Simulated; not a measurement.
## ScF3 (Pm-3m): cost and accuracy of phonon frequencies

Which level is worth its cost for the vibrations of ScF3 (Pm-3m)?

Program: an electronic-structure code. Level of theory: DFT LDA, scalar-relativistic, plane waves, PAW; PAW set soft_1, in the first sound run; inputs show where later runs differ. Results are calculated unless marked as measured.

This is a report of a sequence of runs, with most program output left out.

In doubt: masses and optical values from hybrid runs of this build are listed as unsure (step 8), which would bear on masses and optical spectra.

### 1. The structure

The structure is cubic, space group Pm-3m (No. 221). Conventional cell: a = 4.012 Å, b = 4.012 Å, c = 4.012 Å, α = 90.00°, β = 90.00°, γ = 90.00°. Nearest to Sc lie 6 F at 2.01 Å. Nearest to F lie 2 Sc at 2.01 Å. Farther neighbours and most contacts between anions are not listed.

### 2. Bringing the structure to rest

Harmonic phonons are second derivatives at a point where the forces vanish, and they are wanted at zero stress, so atoms and cell are relaxed first.

File input.yaml:

```yaml
crystal:
  lattice:
    - [4.01245, 0.0, 0.0]
    - [0.0, 4.01245, 0.0]
    - [0.0, 0.0, 4.01245]
  atoms:
    - { symbol: Sc, position: [0.0, 0.0, 0.0] }
    - { symbol: F, position: [0.5, 0.0, 0.0] }
    - { symbol: F, position: [0.0, 0.5, 0.0] }
    - { symbol: F, position: [0.0, 0.0, 0.5] }
kpoints:
  mp_grid: { grid: [6, 6, 6] }
hamiltonian:
  xc: lda
  pseudopotentials: { kind: paw, paw: { folder: soft_1 }, xc_functional: pbe }
scf:
  occupations: { method: gaussian, width: 0.02 }
output:
  forces: true
  stress: true
  eigenvalues: true
relax:
  adjacent_minimum: "off"
  f_tol: 0.005
  max_steps: 80
  cell: { stress_tol: 0.05 }
```

Launch:

```
dft run input.yaml --threads 4 --pin off --max-ram 16384MiB --backend cpu --events-out ev --progress --plain --runs-dir out
```

The job ended after 3.6 s (4 threads of Arm Neoverse V1, shared host; peak memory 0.34 GiB; 12 s of CPU time).

Relaxation path:

```
step  energy less that of the first step (eV)  largest force component (eV/Å)  pressure (GPa)  volume (Å³)
   1                                   0.0000                          0.0000           -2.99        64.60
   2                                  -0.0196                          0.0000           -0.92        63.31
   3                                  -0.0228                          0.0000            0.04        62.76
  4*                                  -0.0183                          0.0000           -0.11        62.76
   5                                  -0.0185                          0.0000            0.00        62.69
  6*                                  -0.0183                          0.0000           -0.01        62.69
```

Relaxation steps marked * repeat the geometry before them on a plane-wave basis chosen anew for their cell, so energy and pressure can jump there.

Forces are held to the 48 operations that the run works with; a distortion that breaks them can't arise in this run.

```
conventional cell, symmetrised  before  after  change
                         a (Å)   4.012  3.973  -1.0 %
                         b (Å)   4.012  3.973  -1.0 %
                         c (Å)   4.012  3.973  -1.0 %
              volume (Å³/atom)   16.15  15.67  -2.9 %
```

The relaxed structure:

```xyz
4
Lattice="3.9726 0.0000 0.0000 0.0000 3.9726 0.0000 0.0000 0.0000 3.9726" Properties=species:S:1:pos:R:3 pbc="T T T"
Sc    0.0000    0.0000    0.0000
F     1.9863    0.0000    0.0000
F     0.0000    1.9863    0.0000
F     0.0000    0.0000    1.9863
```

This step gave:

```yaml
pressure: -0.005821 GPa
gap_on_the_k_mesh: 6.363 eV
volume_per_atom: 15.67 Å³
direct_gap_on_mesh: 6.906 eV
```

In this step the volume went from 16.15 to 15.67 Å³/atom.

### 3. Tight relaxation

Phonons need a cell at rest on their own settings, so the relaxation is repeated with tight tolerances on forces and stress, using the mesh and the filling of the phonon run that follows.

input.yaml, the sections that differ from step 2:

```yaml
crystal:
  lattice:
    - [3.9726026556, 0.0, 0.0]
    - [0.0, 3.9726026556, 0.0]
    - [0.0, 0.0, 3.9726026556]
  atoms:
    - { symbol: Sc, position: [0.0, 0.0, 0.0] }
    - { symbol: F, position: [0.5, 0.0, 0.0] }
    - { symbol: F, position: [0.0, 0.5, 0.0] }
    - { symbol: F, position: [0.0, 0.0, 0.5] }
kpoints:
  mp_grid: { grid: [8, 8, 8] }
scf:
  occupations: { method: fixed }
relax:
  adjacent_minimum: "off"
  f_tol: 0.001
  max_steps: 60
  cell: { stress_tol: 0.01 }
# hamiltonian, output: as in step 2
```

The job ended after 2.1 s (4 threads; peak memory 0.35 GiB).

Little changed from the start: no atom moved by 0.005 Å and no cell edge by 0.1 %.

Numbers from this step:

* pressure: -0.006404 GPa
* direct gap on mesh: 6.907 eV

The forces vanish by symmetry and the pressure is -0.006 GPa, within the tolerances set. The cell now holds 15.67 Å³/atom.

### 4. Phonons at this level, cutoff 420 eV, k-mesh 8×8×8

Phonons at the base level, against which the other rungs are read.

input.yaml, as its differences from that of step 3:

```diff
@@ -18,9 +18,7 @@
 output:
-  forces: true
-  stress: true
   eigenvalues: true
-relax:
-  adjacent_minimum: "off"
-  f_tol: 0.001
-  max_steps: 60
-  cell: { stress_tol: 0.01 }
+phonons:
+  method: dfpt
+  dielectric: true
+  rigid_motions: translations
+  raman: true
```

Wall time 1.9 min (4 threads); peak memory 1 GiB; 7.4 min of CPU time.

This step gave:

```
sum-rule residual before enforcement                    : 3.69e-5 eV/Å²
miss of the charge sum rule                             : 6.99e-6 e
point group                                             : m-3m
highest optical mode at the zone centre (no LO-TO term) : 486.7 cm⁻¹
lowest optical zone-centre mode                         : 124.2 cm⁻¹
mean high-frequency dielectric constant                 : 2.277
largest Born charge (third of the trace)                : 3.978 e
mean static dielectric constant                         : 7.967
top of the zone-centre spectrum with the field          : 692.6 cm⁻¹
```

Without the LO-TO term. Patterns of degenerate modes are one choice out of their space. The modes at Γ (shares of kinetic energy by element, %):

```
mode  frequency (cm⁻¹)  symmetry  Sc %  F %
   1               0.0  acoustic    44   56
   2               0.0  acoustic    44   56
   3               0.0  acoustic    44   56
   4             124.2       T2u     0  100
   5             124.2       T2u     0  100
   6             124.2       T2u     0  100
   7             187.6       T1u    36   64
   8             187.6       T1u    36   64
   9             187.6       T1u    36   64
  10             486.7       T1u    20   80
  11             486.7       T1u    20   80
  12             486.7       T1u    20   80
```

Displacements in mode 5 (124.2 cm⁻¹), the largest set to 1:
```
Sc1  0.00  0.00  0.00
F2   0.00  0.00  1.00
F3  -0.01  0.00 -1.00
F4   0.01  0.00  0.00
```

Displacements in mode 8 (187.6 cm⁻¹), the largest set to 1:
```
Sc1  0.03  0.02  0.71
F2   0.02 -0.03 -1.00
F3  -0.05  0.01 -1.00
F4  -0.05 -0.03  0.33
```

Optical modes at the zone centre, without and with the macroscopic field of the longitudinal modes; each column is sorted by frequency, so a row need not hold one and the same mode. Modes with and without the field, by row:

```
rank among optical modes  no field (cm⁻¹)  q along (1, 0, 0) (cm⁻¹)
                       1            124.2                     124.2
                       2            124.2                     124.2
                       3            124.2                     124.2
                       4            187.6                     187.6
                       5            187.6                     187.6
                       6            187.6                     246.6
                       7            486.7                     486.7
                       8            486.7                     486.7
                       9            486.7                     692.6
```

High-frequency dielectric tensor:

```
2.28 0.00 0.00
0.00 2.28 0.00
0.00 0.00 2.28
```

Born charge (rows field, columns displacement) (e), principal values of the symmetric part by kind of site:

```
atom  atoms with these values    low  middle   high   mean
 Sc1                        1   3.98    3.98   3.98   3.98
  F2                        3  -2.70   -0.64  -0.64  -1.33
```

In full for F2:

```
-2.70  0.00  0.00
 0.00 -0.64  0.00
 0.00  0.00 -0.64
```

Transverse modes. Lines of the infrared spectrum (strongest = 100):

```
position (cm⁻¹)  label  relative intensity
            124    T2u                 0.0
            188    T1u                  27
            487    T1u                 100
```

Acoustic zeros apart, the lowest mode solved is real, 124 cm⁻¹.

### 5. Relaxation at the next level, cutoff 500 eV, k-mesh 8×8×8

The meta-GGA r2SCAN uses the kinetic energy density and often gives cells nearer experiment than a GGA. The cell is relaxed at this level first, starting from the base cell; the level goes from LDA, PAW; PAW set soft_1 to r2SCAN, PAW; PAW set soft_1, with a cutoff of 500 eV.

This step: DFT r2SCAN, scalar-relativistic, plane waves, PAW; PAW set soft_1.

input.yaml, the sections that differ from step 4:

```yaml
hamiltonian:
  xc: r2scan
  pseudopotentials: { kind: paw, paw: { folder: soft_1 } }
output:
  forces: true
  stress: true
  eigenvalues: true
relax:
  adjacent_minimum: "off"
  f_tol: 0.001
  max_steps: 60
  cell: { stress_tol: 0.01 }
# crystal, kpoints, scf: as in step 4
# phonons: removed
```

Elapsed: 13 s, on 4 threads; peak memory 0.51 GiB; 50 s of CPU time.

Step by step:

```
step  energy less that of the first step (eV)  largest force component (eV/Å)  pressure (GPa)  volume (Å³)
   1                                   0.0000                          0.0000            4.95        62.69
   2                                  -0.0371                          0.0000            1.57        64.63
   3                                  -0.0412                          0.0000            0.11        65.56
   4                                  -0.0412                          0.0000            0.00        65.64
  5*                                  -0.0434                          0.0000           -0.03        65.64
   6                                  -0.0435                          0.0000            0.00        65.62
  7*                                  -0.0435                          0.0000            0.00        65.62
```

Relaxation steps marked * repeat the geometry before them on a plane-wave basis chosen anew for their cell, so energy and pressure can jump there.

Forces are held to the 48 operations that the run works with; a distortion that breaks them can't arise in this run.

```
conventional cell, symmetrised  before  after  change
                         a (Å)   3.973  4.033  +1.5 %
                         b (Å)   3.973  4.033  +1.5 %
                         c (Å)   3.973  4.033  +1.5 %
              volume (Å³/atom)   15.67  16.40  +4.7 %
```

The relaxed structure:

```xyz
4
Lattice="4.0335 0.0000 0.0000 0.0000 4.0335 0.0000 0.0000 0.0000 4.0335" Properties=species:S:1:pos:R:3 pbc="T T T"
Sc    0.0000    0.0000    0.0000
F     2.0167    0.0000    0.0000
F     0.0000    2.0167    0.0000
F     0.0000    0.0000    2.0167
```

Numbers from this step:

```
pressure           : 3.05e-4 GPa
gap on the k-mesh  : 6.979 eV
volume per atom    : 16.40 Å³
direct gap on mesh : 7.499 eV
```

The volume is 16.40 Å³/atom, +4.7 % against the base level.

### 6. Phonons at this level, cutoff 500 eV, k-mesh 8×8×8

Phonons at this level's own cell.

input.yaml, the sections that differ from step 5:

```yaml
crystal:
  lattice:
    - [4.0334619596, 0.0, 0.0]
    - [0.0, 4.0334619596, 0.0]
    - [0.0, 0.0, 4.0334619596]
  atoms:
    - { symbol: Sc, position: [0.0, 0.0, 0.0] }
    - { symbol: F, position: [0.5, 0.0, 0.0] }
    - { symbol: F, position: [0.0, 0.5, 0.0] }
    - { symbol: F, position: [0.0, 0.0, 0.5] }
output:
  eigenvalues: true
phonons:
  method: dfpt
  dielectric: true
  rigid_motions: translations
# kpoints, hamiltonian, scf: as in step 5
# relax: removed
```

Run time: 2 min. Hardware: 4 threads; peak memory 4 GiB.

The highest optical mode at the zone centre (no LO-TO term) is 467.0 cm⁻¹, -19.7 cm⁻¹ against the base run, at a volume +4.7 % from the base. Acoustic zeros apart, the lowest mode solved is real, 133 cm⁻¹.

### 7. Relaxation at the next level, cutoff 420 eV, k-mesh 6×6×6

A screened hybrid mixes in a quarter of short-range exact exchange, which tends to open gaps and stiffen bonds; exact exchange is dear, so it runs on a coarser k mesh. The cell is relaxed at this level first, starting from the base cell; the level goes from LDA, PAW; PAW set soft_1 to HSE06, PAW; PAW set soft_1, with a 6×6×6 k mesh.

This step: DFT HSE06, scalar-relativistic, plane waves, PAW; PAW set soft_1.

File input.yaml:

```yaml
crystal:
  lattice:
    - [3.9726026556, 0.0, 0.0]
    - [0.0, 3.9726026556, 0.0]
    - [0.0, 0.0, 3.9726026556]
  atoms:
    - { symbol: Sc, position: [0.0, 0.0, 0.0] }
    - { symbol: F, position: [0.5, 0.0, 0.0] }
    - { symbol: F, position: [0.0, 0.5, 0.0] }
    - { symbol: F, position: [0.0, 0.0, 0.5] }
kpoints:
  mp_grid: { grid: [6, 6, 6] }
hamiltonian:
  xc: hse06
  pseudopotentials: { kind: paw, paw: { folder: soft_1 } }
scf:
  occupations: { method: fixed }
output:
  forces: true
  stress: true
  eigenvalues: true
relax:
  adjacent_minimum: "off"
  f_tol: 0.001
  max_steps: 60
  cell: { stress_tol: 0.01 }
```

The job ended after 2.5 min (4 threads; peak memory 2.2 GiB; 8.1 min of CPU time).

The steps of the relaxation:

```
step  energy less that of the first step (eV)  largest force component (eV/Å)  pressure (GPa)  volume (Å³)
   1                                   0.0000                          0.0000            5.10        62.69
   2                                  -0.0392                          0.0000            1.52        64.69
   3                                  -0.0430                          0.0000            0.09        65.57
   4                                  -0.0430                          0.0000            0.00        65.62
  5*                                  -0.0464                          0.0000            0.17        65.62
   6                                  -0.0464                          0.0000            0.01        65.73
  7*                                  -0.0465                          0.0000            0.01        65.73
```

Relaxation steps marked * repeat the geometry before them on a plane-wave basis chosen anew for their cell, so energy and pressure can jump there.

The run keeps the 48 symmetry operations that it works with, so distortions that break them were not tested.

```
conventional cell, symmetrised  before  after  change
                         a (Å)   3.973  4.036  +1.6 %
                         b (Å)   3.973  4.036  +1.6 %
                         c (Å)   3.973  4.036  +1.6 %
              volume (Å³/atom)   15.67  16.43  +4.8 %
```

The relaxed structure:

```xyz
4
Lattice="4.0358 0.0000 0.0000 0.0000 4.0358 0.0000 0.0000 0.0000 4.0358" Properties=species:S:1:pos:R:3 pbc="T T T"
Sc    0.0000    0.0000    0.0000
F     2.0179    0.0000    0.0000
F     0.0000    2.0179    0.0000
F     0.0000    0.0000    2.0179
```

Numbers from this step:

```yaml
pressure: 0.009273 GPa
gap_on_the_k_mesh: 8.781 eV
volume_per_atom: 16.43 Å³
direct_gap_on_mesh: 9.294 eV
```

The volume is 16.43 Å³/atom, +4.8 % against the base level.

The cell grew by 4.8 % in volume.

### 8. Phonons at this level, cutoff 420 eV, k-mesh 6×6×6

Phonons at this level's own cell. They come from finite displacements.

input.yaml, the sections that differ from step 7:

```yaml
crystal:
  lattice:
    - [4.0357602696, 0.0, 0.0]
    - [0.0, 4.0357602696, 0.0]
    - [0.0, 0.0, 4.0357602696]
  atoms:
    - { symbol: Sc, position: [0.0, 0.0, 0.0] }
    - { symbol: F, position: [0.5, 0.0, 0.0] }
    - { symbol: F, position: [0.0, 0.5, 0.0] }
    - { symbol: F, position: [0.0, 0.0, 0.5] }
output:
  eigenvalues: true
phonons:
  method: fd
  supercell: [1, 1, 1]
# kpoints, hamiltonian, scf: as in step 7
# relax: removed
```

Run time: 77 s. Hardware: 4 threads; peak memory 2.9 GiB.

Without the LO-TO term. Patterns of degenerate modes are one choice out of their space. The modes at Γ (shares of kinetic energy by element, %):

```
mode  frequency (cm⁻¹)  symmetry  Sc %  F %
   1               0.0  acoustic    44   56
   2               0.0  acoustic    44   56
   3               0.0  acoustic    44   56
   4             138.5       T2u     0  100
   5             138.5       T2u     0  100
   6             138.5       T2u     0  100
   7             207.5       T1u    37   63
   8             207.5       T1u    37   63
   9             207.5       T1u    37   63
  10             460.5       T1u    19   81
  11             460.5       T1u    19   81
  12             460.5       T1u    19   81
```

The highest optical mode at the zone centre (no LO-TO term) is 460.5 cm⁻¹, -26.2 cm⁻¹ against the base run, at a volume +4.8 % from the base. Acoustic zeros apart, the lowest mode solved is real, 138 cm⁻¹.

### 9. Comparing the runs

Times are for 4 threads of Arm Neoverse V1, shared host. Results by setting:

```
no.                        level  highest optical mode at the zone centre (no LO-TO term) (cm⁻¹)  volume per atom (Å³)  lowest optical zone-centre mode (cm⁻¹)     time  memory (GiB)
  1     LDA, PAW; PAW set soft_1                                                           486.7                 15.67                                   124.2  1.9 min           1.0
  2  r2SCAN, PAW; PAW set soft_1                                                           467.0                 16.40                                   133.3    2 min           4.0
  3   HSE06, PAW; PAW set soft_1                                                           460.5                 16.43                                   138.5     77 s           2.9
```

### 10. The ladder

All rungs together, with their cost.

Cost is the CPU time of the rung's last relaxation and its phonon run, which differ in method or in what they compute, so the costs are not like for like. Ladder, by row:

```
                      level  volume (Å³/atom)  gap on mesh (eV)  highest optical mode at Γ (cm⁻¹)  lowest solved mode, acoustic zeros apart (cm⁻¹)  highest frequency (cm⁻¹)  zero-point energy (eV/cell)  mean ε∞  core-minutes
   LDA, PAW; PAW set soft_1             15.67             6.363                             486.7                                            124.2                         –                            –    2.277           7.5
r2SCAN, PAW; PAW set soft_1             16.41             6.979                               467                                            133.3                         –                            –    2.121           8.3
 HSE06, PAW; PAW set soft_1             16.43             8.781                             460.5                                            138.5                         –                            –        –          12.9
```

### 11. What came out

```
highest optical mode at the zone centre (no LO-TO term), LDA, PAW; PAW set soft_1    : 487 cm⁻¹
highest optical mode at the zone centre (no LO-TO term), r2SCAN, PAW; PAW set soft_1 : 467 cm⁻¹
highest optical mode at the zone centre (no LO-TO term), HSE06, PAW; PAW set soft_1  : 461 cm⁻¹
```

What this shows: Across the rungs the highest optical mode at the zone centre (no LO-TO term) spans 461 cm⁻¹ (HSE06, PAW; PAW set soft_1) to 487 cm⁻¹ (LDA, PAW; PAW set soft_1), a spread of 5.4 % of the base value, while the cell spans 15.67 (LDA, PAW; PAW set soft_1) to 16.43 Å³/atom (HSE06, PAW; PAW set soft_1). Rung by rung, a larger cell goes with a softer mode, which suggests that volume drives much of the spread. The phonon runs cost from 4.8 min (HSE06, PAW; PAW set soft_1) to 7.5 min (r2SCAN, PAW; PAW set soft_1) of CPU time. The rungs differ in method, mesh or in what they compute (field response, Raman tensors), so these times are not like for like. The lowest optical mode at Γ spans 124 cm⁻¹ (LDA, PAW; PAW set soft_1) to 138 cm⁻¹ (HSE06, PAW; PAW set soft_1). Each level has its own relaxed cell, and hybrids run on coarser k meshes. The PAW files were made for PBE and serve the other functionals too. These are harmonic frequencies at zero temperature: anharmonic shifts, linewidths and thermal expansion are left out.

[Logs are printed without paths, hosts, clocks, repeated set-up lines and the standing remarks that a program may print on its own settings, such as how far it seeks lower states.]

[Hosts, paths, dates, database ids (printed as entryN), source tags and the programs' standing remarks are cut or masked in the printed files.]
